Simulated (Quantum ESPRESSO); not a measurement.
# Projected density of states of magnetic YFe2Si2, part 2 of 2

Aim: the densities of states of YFe2Si2 in the lowest state of several starts.

Quantum ESPRESSO 7.5; PBEsol; plane waves with GBRV 1.5 PBEsol potentials, no spin-orbit coupling.

So far, absolute magnetization (μB): step 2 (the magnetic state) 1.61.

### 3. Post-processing

Level of this step: PBEsol; plane waves with GBRV 1.5 PBEsol potentials, no spin-orbit coupling, projections on orthogonalised atomic orbitals (Quantum ESPRESSO).

projwfc.in reads:

```
&PROJWFC
  prefix = 'pwscf'
  outdir = './tmp'
  filpdos = 'pdos'
  ngauss = 0
  degauss = 0.01
  DeltaE = 0.05
  Emin = 3.97
  Emax = 17.97
/
```

Command:

```sh
$ OMP_NUM_THREADS=1 mpirun -n 4 projwfc.x -nk 4 -in projwfc.in > projwfc.out
```

The program printed:

```text
[banner, memory and clock lines left out]
Program PROJWFC v.7.5 starts

     [... lines left out ...]
     IMPORTANT: XC functional enforced from input :
     Exchange-correlation= PBESOL
                           (   1   4  10   8   0   0   0)
     Any further DFT definition will be discarded
     Please, verify this is what you really want

     G-vector sticks info

     Check: negative core charge=   -0.000024

     Gaussian broadening (read from input): ngauss,degauss=   0    0.010000

     Calling projwave ....

  Problem Sizes
  natomwfc =           94
  nbnd     =           70
  nkstot   =          126
  npwx     =         4477
  nkb      =          180

     Atomic states used for projection
     (read from pseudopotential files):

     state #   1: atom   1 (Y  ), wfc  1 (l=0 m= 1)
     state #   2: atom   1 (Y  ), wfc  2 (l=1 m= 1)
     state #   3: atom   1 (Y  ), wfc  2 (l=1 m= 2)
     state #   4: atom   1 (Y  ), wfc  2 (l=1 m= 3)
     state #   5: atom   1 (Y  ), wfc  3 (l=2 m= 1)
     state #   6: atom   1 (Y  ), wfc  3 (l=2 m= 2)
     state #   7: atom   1 (Y  ), wfc  3 (l=2 m= 3)
     state #   8: atom   1 (Y  ), wfc  3 (l=2 m= 4)
     state #   9: atom   1 (Y  ), wfc  3 (l=2 m= 5)
     state #  10: atom   1 (Y  ), wfc  4 (l=0 m= 1)
     state #  11: atom   1 (Y  ), wfc  5 (l=1 m= 1)
     state #  12: atom   1 (Y  ), wfc  5 (l=1 m= 2)
     state #  13: atom   1 (Y  ), wfc  5 (l=1 m= 3)
     state #  14: atom   2 (Y  ), wfc  1 (l=0 m= 1)
     state #  15: atom   2 (Y  ), wfc  2 (l=1 m= 1)
     state #  16: atom   2 (Y  ), wfc  2 (l=1 m= 2)
     state #  17: atom   2 (Y  ), wfc  2 (l=1 m= 3)
     state #  18: atom   2 (Y  ), wfc  3 (l=2 m= 1)
     state #  19: atom   2 (Y  ), wfc  3 (l=2 m= 2)
     state #  20: atom   2 (Y  ), wfc  3 (l=2 m= 3)
     state #  21: atom   2 (Y  ), wfc  3 (l=2 m= 4)
     state #  22: atom   2 (Y  ), wfc  3 (l=2 m= 5)
     state #  23: atom   2 (Y  ), wfc  4 (l=0 m= 1)
     state #  24: atom   2 (Y  ), wfc  5 (l=1 m= 1)
     state #  25: atom   2 (Y  ), wfc  5 (l=1 m= 2)
     state #  26: atom   2 (Y  ), wfc  5 (l=1 m= 3)
     state #  27: atom   3 (Fe1), wfc  1 (l=0 m= 1)
     state #  28: atom   3 (Fe1), wfc  2 (l=1 m= 1)
     state #  29: atom   3 (Fe1), wfc  2 (l=1 m= 2)
     state #  30: atom   3 (Fe1), wfc  2 (l=1 m= 3)
     state #  31: atom   3 (Fe1), wfc  3 (l=2 m= 1)
     state #  32: atom   3 (Fe1), wfc  3 (l=2 m= 2)
     state #  33: atom   3 (Fe1), wfc  3 (l=2 m= 3)
     state #  34: atom   3 (Fe1), wfc  3 (l=2 m= 4)
     state #  35: atom   3 (Fe1), wfc  3 (l=2 m= 5)
     state #  36: atom   3 (Fe1), wfc  4 (l=0 m= 1)
     state #  37: atom   3 (Fe1), wfc  5 (l=1 m= 1)
     state #  38: atom   3 (Fe1), wfc  5 (l=1 m= 2)
     state #  39: atom   3 (Fe1), wfc  5 (l=1 m= 3)
     state #  40: atom   4 (Fe2), wfc  1 (l=0 m= 1)
     state #  41: atom   4 (Fe2), wfc  2 (l=1 m= 1)
     state #  42: atom   4 (Fe2), wfc  2 (l=1 m= 2)
     state #  43: atom   4 (Fe2), wfc  2 (l=1 m= 3)
     state #  44: atom   4 (Fe2), wfc  3 (l=2 m= 1)
     state #  45: atom   4 (Fe2), wfc  3 (l=2 m= 2)
     state #  46: atom   4 (Fe2), wfc  3 (l=2 m= 3)
     state #  47: atom   4 (Fe2), wfc  3 (l=2 m= 4)
     state #  48: atom   4 (Fe2), wfc  3 (l=2 m= 5)
     state #  49: atom   4 (Fe2), wfc  4 (l=0 m= 1)
     state #  50: atom   4 (Fe2), wfc  5 (l=1 m= 1)
[...]
state #  63: atom   5 (Fe1), wfc  5 (l=1 m= 1)
     state #  64: atom   5 (Fe1), wfc  5 (l=1 m= 2)
     state #  65: atom   5 (Fe1), wfc  5 (l=1 m= 3)
     state #  66: atom   6 (Fe2), wfc  1 (l=0 m= 1)
     state #  67: atom   6 (Fe2), wfc  2 (l=1 m= 1)
     state #  68: atom   6 (Fe2), wfc  2 (l=1 m= 2)
     state #  69: atom   6 (Fe2), wfc  2 (l=1 m= 3)
     state #  70: atom   6 (Fe2), wfc  3 (l=2 m= 1)
     state #  71: atom   6 (Fe2), wfc  3 (l=2 m= 2)
     state #  72: atom   6 (Fe2), wfc  3 (l=2 m= 3)
     state #  73: atom   6 (Fe2), wfc  3 (l=2 m= 4)
     state #  74: atom   6 (Fe2), wfc  3 (l=2 m= 5)
     state #  75: atom   6 (Fe2), wfc  4 (l=0 m= 1)
     state #  76: atom   6 (Fe2), wfc  5 (l=1 m= 1)
     state #  77: atom   6 (Fe2), wfc  5 (l=1 m= 2)
     state #  78: atom   6 (Fe2), wfc  5 (l=1 m= 3)
     state #  79: atom   7 (Si ), wfc  1 (l=0 m= 1)
     state #  80: atom   7 (Si ), wfc  2 (l=1 m= 1)
     state #  81: atom   7 (Si ), wfc  2 (l=1 m= 2)
     state #  82: atom   7 (Si ), wfc  2 (l=1 m= 3)
     state #  83: atom   8 (Si ), wfc  1 (l=0 m= 1)
     state #  84: atom   8 (Si ), wfc  2 (l=1 m= 1)
     state #  85: atom   8 (Si ), wfc  2 (l=1 m= 2)
     state #  86: atom   8 (Si ), wfc  2 (l=1 m= 3)
     state #  87: atom   9 (Si ), wfc  1 (l=0 m= 1)
     state #  88: atom   9 (Si ), wfc  2 (l=1 m= 1)
     state #  89: atom   9 (Si ), wfc  2 (l=1 m= 2)
     state #  90: atom   9 (Si ), wfc  2 (l=1 m= 3)
     state #  91: atom  10 (Si ), wfc  1 (l=0 m= 1)
     state #  92: atom  10 (Si ), wfc  2 (l=1 m= 1)
     state #  93: atom  10 (Si ), wfc  2 (l=1 m= 2)
     state #  94: atom  10 (Si ), wfc  2 (l=1 m= 3)

 [... projections of the bands left out ...]

Lowdin Charges:

     Atom #   1: total charge =  11.2257, s =  2.2879, p =  6.9469, d =  1.9910,
                 spin up      =   5.6128, s =  1.1439,
                 spin up      =   5.6128, p =  3.4734, pz=  1.1589, px=  1.1573, py=  1.1573,
                 spin up      =   5.6128, d =  0.9954, dz2=  0.1593, dxz=  0.2253, dyz=  0.2253, dx2-y2=  0.2047, dxy=  0.1808,
                 spin down    =   5.6129, s =  1.1440,
                 spin down    =   5.6129, p =  3.4734, pz=  1.1590, px=  1.1572, py=  1.1572,
                 spin down    =   5.6129, d =  0.9955, dz2=  0.1594, dxz=  0.2253, dyz=  0.2253, dx2-y2=  0.2047, dxy=  0.1808,
                 polarization =  -0.0001, s = -0.0000, p = -0.0000, d = -0.0001,
     Atom #   2: total charge =  11.2257, s =  2.2879, p =  6.9469, d =  1.9910,
                 spin up      =   5.6128, s =  1.1439,
                 spin up      =   5.6128, p =  3.4734, pz=  1.1589, px=  1.1573, py=  1.1573,
                 spin up      =   5.6128, d =  0.9954, dz2=  0.1593, dxz=  0.2253, dyz=  0.2253, dx2-y2=  0.2047, dxy=  0.1808,
                 spin down    =   5.6129, s =  1.1440,
                 spin down    =   5.6129, p =  3.4734, pz=  1.1590, px=  1.1572, py=  1.1572,
                 spin down    =   5.6129, d =  0.9955, dz2=  0.1594, dxz=  0.2253, dyz=  0.2253, dx2-y2=  0.2047, dxy=  0.1808,
                 polarization =  -0.0001, s = -0.0000, p = -0.0000, d = -0.0001,
     Atom #   3: total charge =  16.3864, s =  2.3569, p =  7.3446, d =  6.6850,
                 spin up      =   8.3841, s =  1.1793,
                 spin up      =   8.3841, p =  3.6737, pz=  1.2132, px=  1.2302, py=  1.2302,
                 spin up      =   8.3841, d =  3.5311, dz2=  0.6844, dxz=  0.7432, dyz=  0.7432, dx2-y2=  0.7926, dxy=  0.5678,
                 spin down    =   8.0023, s =  1.1776,
                 spin down    =   8.0023, p =  3.6709, pz=  1.2089, px=  1.2310, py=  1.2310,
                 spin down    =   8.0023, d =  3.1538, dz2=  0.6379, dxz=  0.6281, dyz=  0.6281, dx2-y2=  0.7142, dxy=  0.5455,
                 polarization =   0.3818, s =  0.0018, p =  0.0027, d =  0.3773,
     Atom #   4: total charge =  16.3864, s =  2.3569, p =  7.3445, d =  6.6850,
                 spin up      =   8.0041, s =  1.1776,
                 spin up      =   8.0041, p =  3.6709, pz=  1.2089, px=  1.2310, py=  1.2310,
                 spin up      =   8.0041, d =  3.1557, dz2=  0.6381, dxz=  0.6287, dyz=  0.6287, dx2-y2=  0.7146, dxy=  0.5456,
                 spin down    =   8.3822, s =  1.1793,
                 spin down    =   8.3822, p =  3.6736, pz=  1.2131, px=  1.2302, py=  1.2302,
                 spin down    =   8.3822, d =  3.5293, dz2=  0.6841, dxz=  0.7427, dyz=  0.7427, dx2-y2=  0.7922, dxy=  0.5676,
                 polarization =  -0.3781, s = -0.0018, p = -0.0027, d = -0.3736,
     Atom #   5: total charge =  16.3864, s =  2.3569, p =  7.3446, d =  6.6850,
                 spin up      =   8.3841, s =  1.1793,
                 spin up      =   8.3841, p =  3.6737, pz=  1.2132, px=  1.2302, py=  1.2302,
                 spin up      =   8.3841, d =  3.5311, dz2=  0.6844, dxz=  0.7432, dyz=  0.7432, dx2-y2=  0.7926, dxy=  0.5678,
                 spin down    =   8.0023, s =  1.1776,
                 spin down    =   8.0023, p =  3.6709, pz=  1.2089, px=  1.2310, py=  1.2310,
                 spin down    =   8.0023, d =  3.1538, dz2=  0.6379, dxz=  0.6281, dyz=  0.6281, dx2-y2=  0.7142, dxy=  0.5455,
                 polarization =   0.3818, s =  0.0018, p =  0.0027, d =  0.3773,
     Atom #   6: total charge =  16.3864, s =  2.3569, p =  7.3445, d =  6.6850,
                 spin up      =   8.0041, s =  1.1776,
                 spin up      =   8.0041, p =  3.6709, pz=  1.2089, px=  1.2310, py=  1.2310,
                 spin up      =   8.0041, d =  3.1557, dz2=  0.6381, dxz=  0.6287, dyz=  0.6287, dx2-y2=  0.7146, dxy=  0.5456,
                 spin down    =   8.3822, s =  1.1793,
                 spin down    =   8.3822, p =  3.6736, pz=  1.2131, px=  1.2302, py=  1.2302,
                 spin down    =   8.3822, d =  3.5293, dz2=  0.6841, dxz=  0.7427, dyz=  0.7427, dx2-y2=  0.7922, dxy=  0.5676,
                 polarization =  -0.3781, s = -0.0018, p = -0.0027, d = -0.3736,
     Atom #   7: total charge =   3.3301, s =  0.9042, p =  2.4259, d =  0.0000,
                 spin up      =   1.6815, s =  0.4541,
                 spin up      =   1.6815, p =  1.2274, pz=  0.3877, px=  0.4198, py=  0.4198,
                 spin up      =   1.6815, d =  0.0000, dz2=  0.0000, dxz=  0.0000, dyz=  0.0000, dx2-y2=  0.0000, dxy=  0.0000,
                 spin down    =   1.6486, s =  0.4501,
                 spin down    =   1.6486, p =  1.1986, pz=  0.3837, px=  0.4075, py=  0.4075,
                 spin down    =   1.6486, d =  0.0000, dz2=  0.0000, dxz=  0.0000, dyz=  0.0000, dx2-y2=  0.0000, dxy=  0.0000,
                 polarization =   0.0329, s =  0.0041, p =  0.0288, d =  0.0000,
     Atom #   8: total charge =   3.3301, s =  0.9042, p =  2.4259, d =  0.0000,
                 spin up      =   1.6484, s =  0.4500,
                 spin up      =   1.6484, p =  1.1984, pz=  0.3836, px=  0.4074, py=  0.4074,
                 spin up      =   1.6484, d =  0.0000, dz2=  0.0000, dxz=  0.0000, dyz=  0.0000, dx2-y2=  0.0000, dxy=  0.0000,
                 spin down    =   1.6817, s =  0.4542,
                 spin down    =   1.6817, p =  1.2276, pz=  0.3877, px=  0.4199, py=  0.4199,
                 spin down
```

Wall time 8.9 s (4 MPI ranks of Intel Xeon Platinum 8375C at 2.90GHz (Ice Lake), shared host); peak memory 0.57 GiB.

The density of states has structure finer than the step of the table below, so its rows give means over 0.5 eV, whole bins alone (the curve runs from -9.00 to 5.05 eV). Peaks (eV: height): up -2.15: 8.63, -0.50: 7.64, 1.15: 4.94, 4.95: 4.58; down -2.15: 8.63, -0.50: 7.63, 1.15: 4.95, 4.95: 4.58; Y1 p up -8.45: 0.188, -2.90: 0.0784, -2.20: 0.1, -1.55: 0.0945; Y1 p down -8.45: 0.188, -2.90: 0.0784, -2.20: 0.1, -1.55: 0.0945; Fe3 d up -2.20: 1.31, -0.80: 1.84, 1.10: 0.941.

Gaussian broadening of 0.136 eV on the SCF mesh. Density of states against energy, zero at the Fermi level; means over each step; 7 of 10 lines; values in states/eV/cell:

```csv
energy (eV),up,down,Y1 p up,Y1 p down,Fe3 d up,Fe3 d down,Fe4 d up
-8.5,1.90,1.90,0.149,0.149,0.0195,0.0180,0.0180
-8.0,0.945,0.944,0.0440,0.0440,0.0130,0.0119,0.0119
-7.5,1.28,1.28,0.0262,0.0262,0.0222,0.0205,0.0205
-7.0,1.26,1.26,0.00935,0.00935,0.0324,0.0298,0.0298
-6.5,0.539,0.539,0.00161,0.00161,0.0186,0.0168,0.0168
-6.0,3.1e-4,3.1e-4,0,0,9.1e-6,4.5e-6,4.5e-6
-5.5,8.8e-4,8.7e-4,4.6e-7,4.6e-7,2.4e-5,2.4e-5,2.4e-5
-5.0,0.876,0.874,0.0128,0.0128,0.0312,0.0221,0.0221
-4.5,2.93,2.93,0.0448,0.0448,0.140,0.118,0.118
-4.0,1.94,1.94,0.0304,0.0304,0.117,0.102,0.102
-3.5,2.01,2.01,0.0313,0.0312,0.180,0.129,0.129
-3.0,4.16,4.15,0.0627,0.0627,0.493,0.296,0.296
-2.5,6.22,6.21,0.0694,0.0693,0.799,0.627,0.627
-2.0,6.94,6.94,0.0711,0.0711,1.05,0.946,0.947
-1.5,5.13,5.12,0.0760,0.0761,0.933,0.832,0.833
-1.0,6.05,6.04,0.0409,0.0409,1.44,0.981,0.981
-0.5,7.15,7.16,0.0366,0.0366,1.46,1.47,1.47
0.0,4.57,4.58,0.0370,0.0370,0.489,1.19,1.19
0.5,2.31,2.31,0.0245,0.0246,0.269,0.381,0.380
1.0,3.87,3.87,0.0218,0.0218,0.728,0.489,0.490
1.5,3.23,3.24,0.0131,0.0131,0.307,0.637,0.635
2.0,1.70,1.70,0.00308,0.00308,0.133,0.192,0.192
2.5,1.11,1.10,0.00269,0.00269,0.0673,0.0774,0.0775
3.0,2.44,2.44,0.00778,0.00778,0.136,0.150,0.150
3.5,2.57,2.57,0.0119,0.0119,0.113,0.129,0.129
4.0,3.54,3.54,0.0189,0.0189,0.124,0.137,0.137
4.5,4.06,4.06,0.0207,0.0207,0.115,0.127,0.127
```

### 4. Summary of results

| Quantity | Value |
| --- | --- |
| state | antiferromagnetic |
| largest moment in a sphere | 0.351 μB |

What this shows: The most distinct maxima of the density of states (up) lie at -4.65, -2.15, -0.50, 1.15 and 4.95 eV, the highest at -2.15 eV. These are Kohn–Sham states without spin–orbit coupling, on the mesh of the self-consistent run. The moments are opposed on like sites, so the totals of the two spins are equal and the projections on single atoms show the splitting. Energies are free energies at an electronic temperature of 1160 K, which lowers moments and differences where the moments are itinerant.

[Logs and program files are shortened in this print: banners, set-up blocks, solver, clock and traceback lines can be left out without a mark of their own.]

[Logs are printed without paths, hosts, clocks, repeated set-up lines and the standing remarks that a program may print on its own settings, such as how far it seeks lower states.]

[Hosts, paths, dates, database ids (printed as entryN), source tags and the programs' standing remarks are cut or masked in the printed files.]

[Where a cell is said to come from a database of computed structures, the database is the Materials Project.]
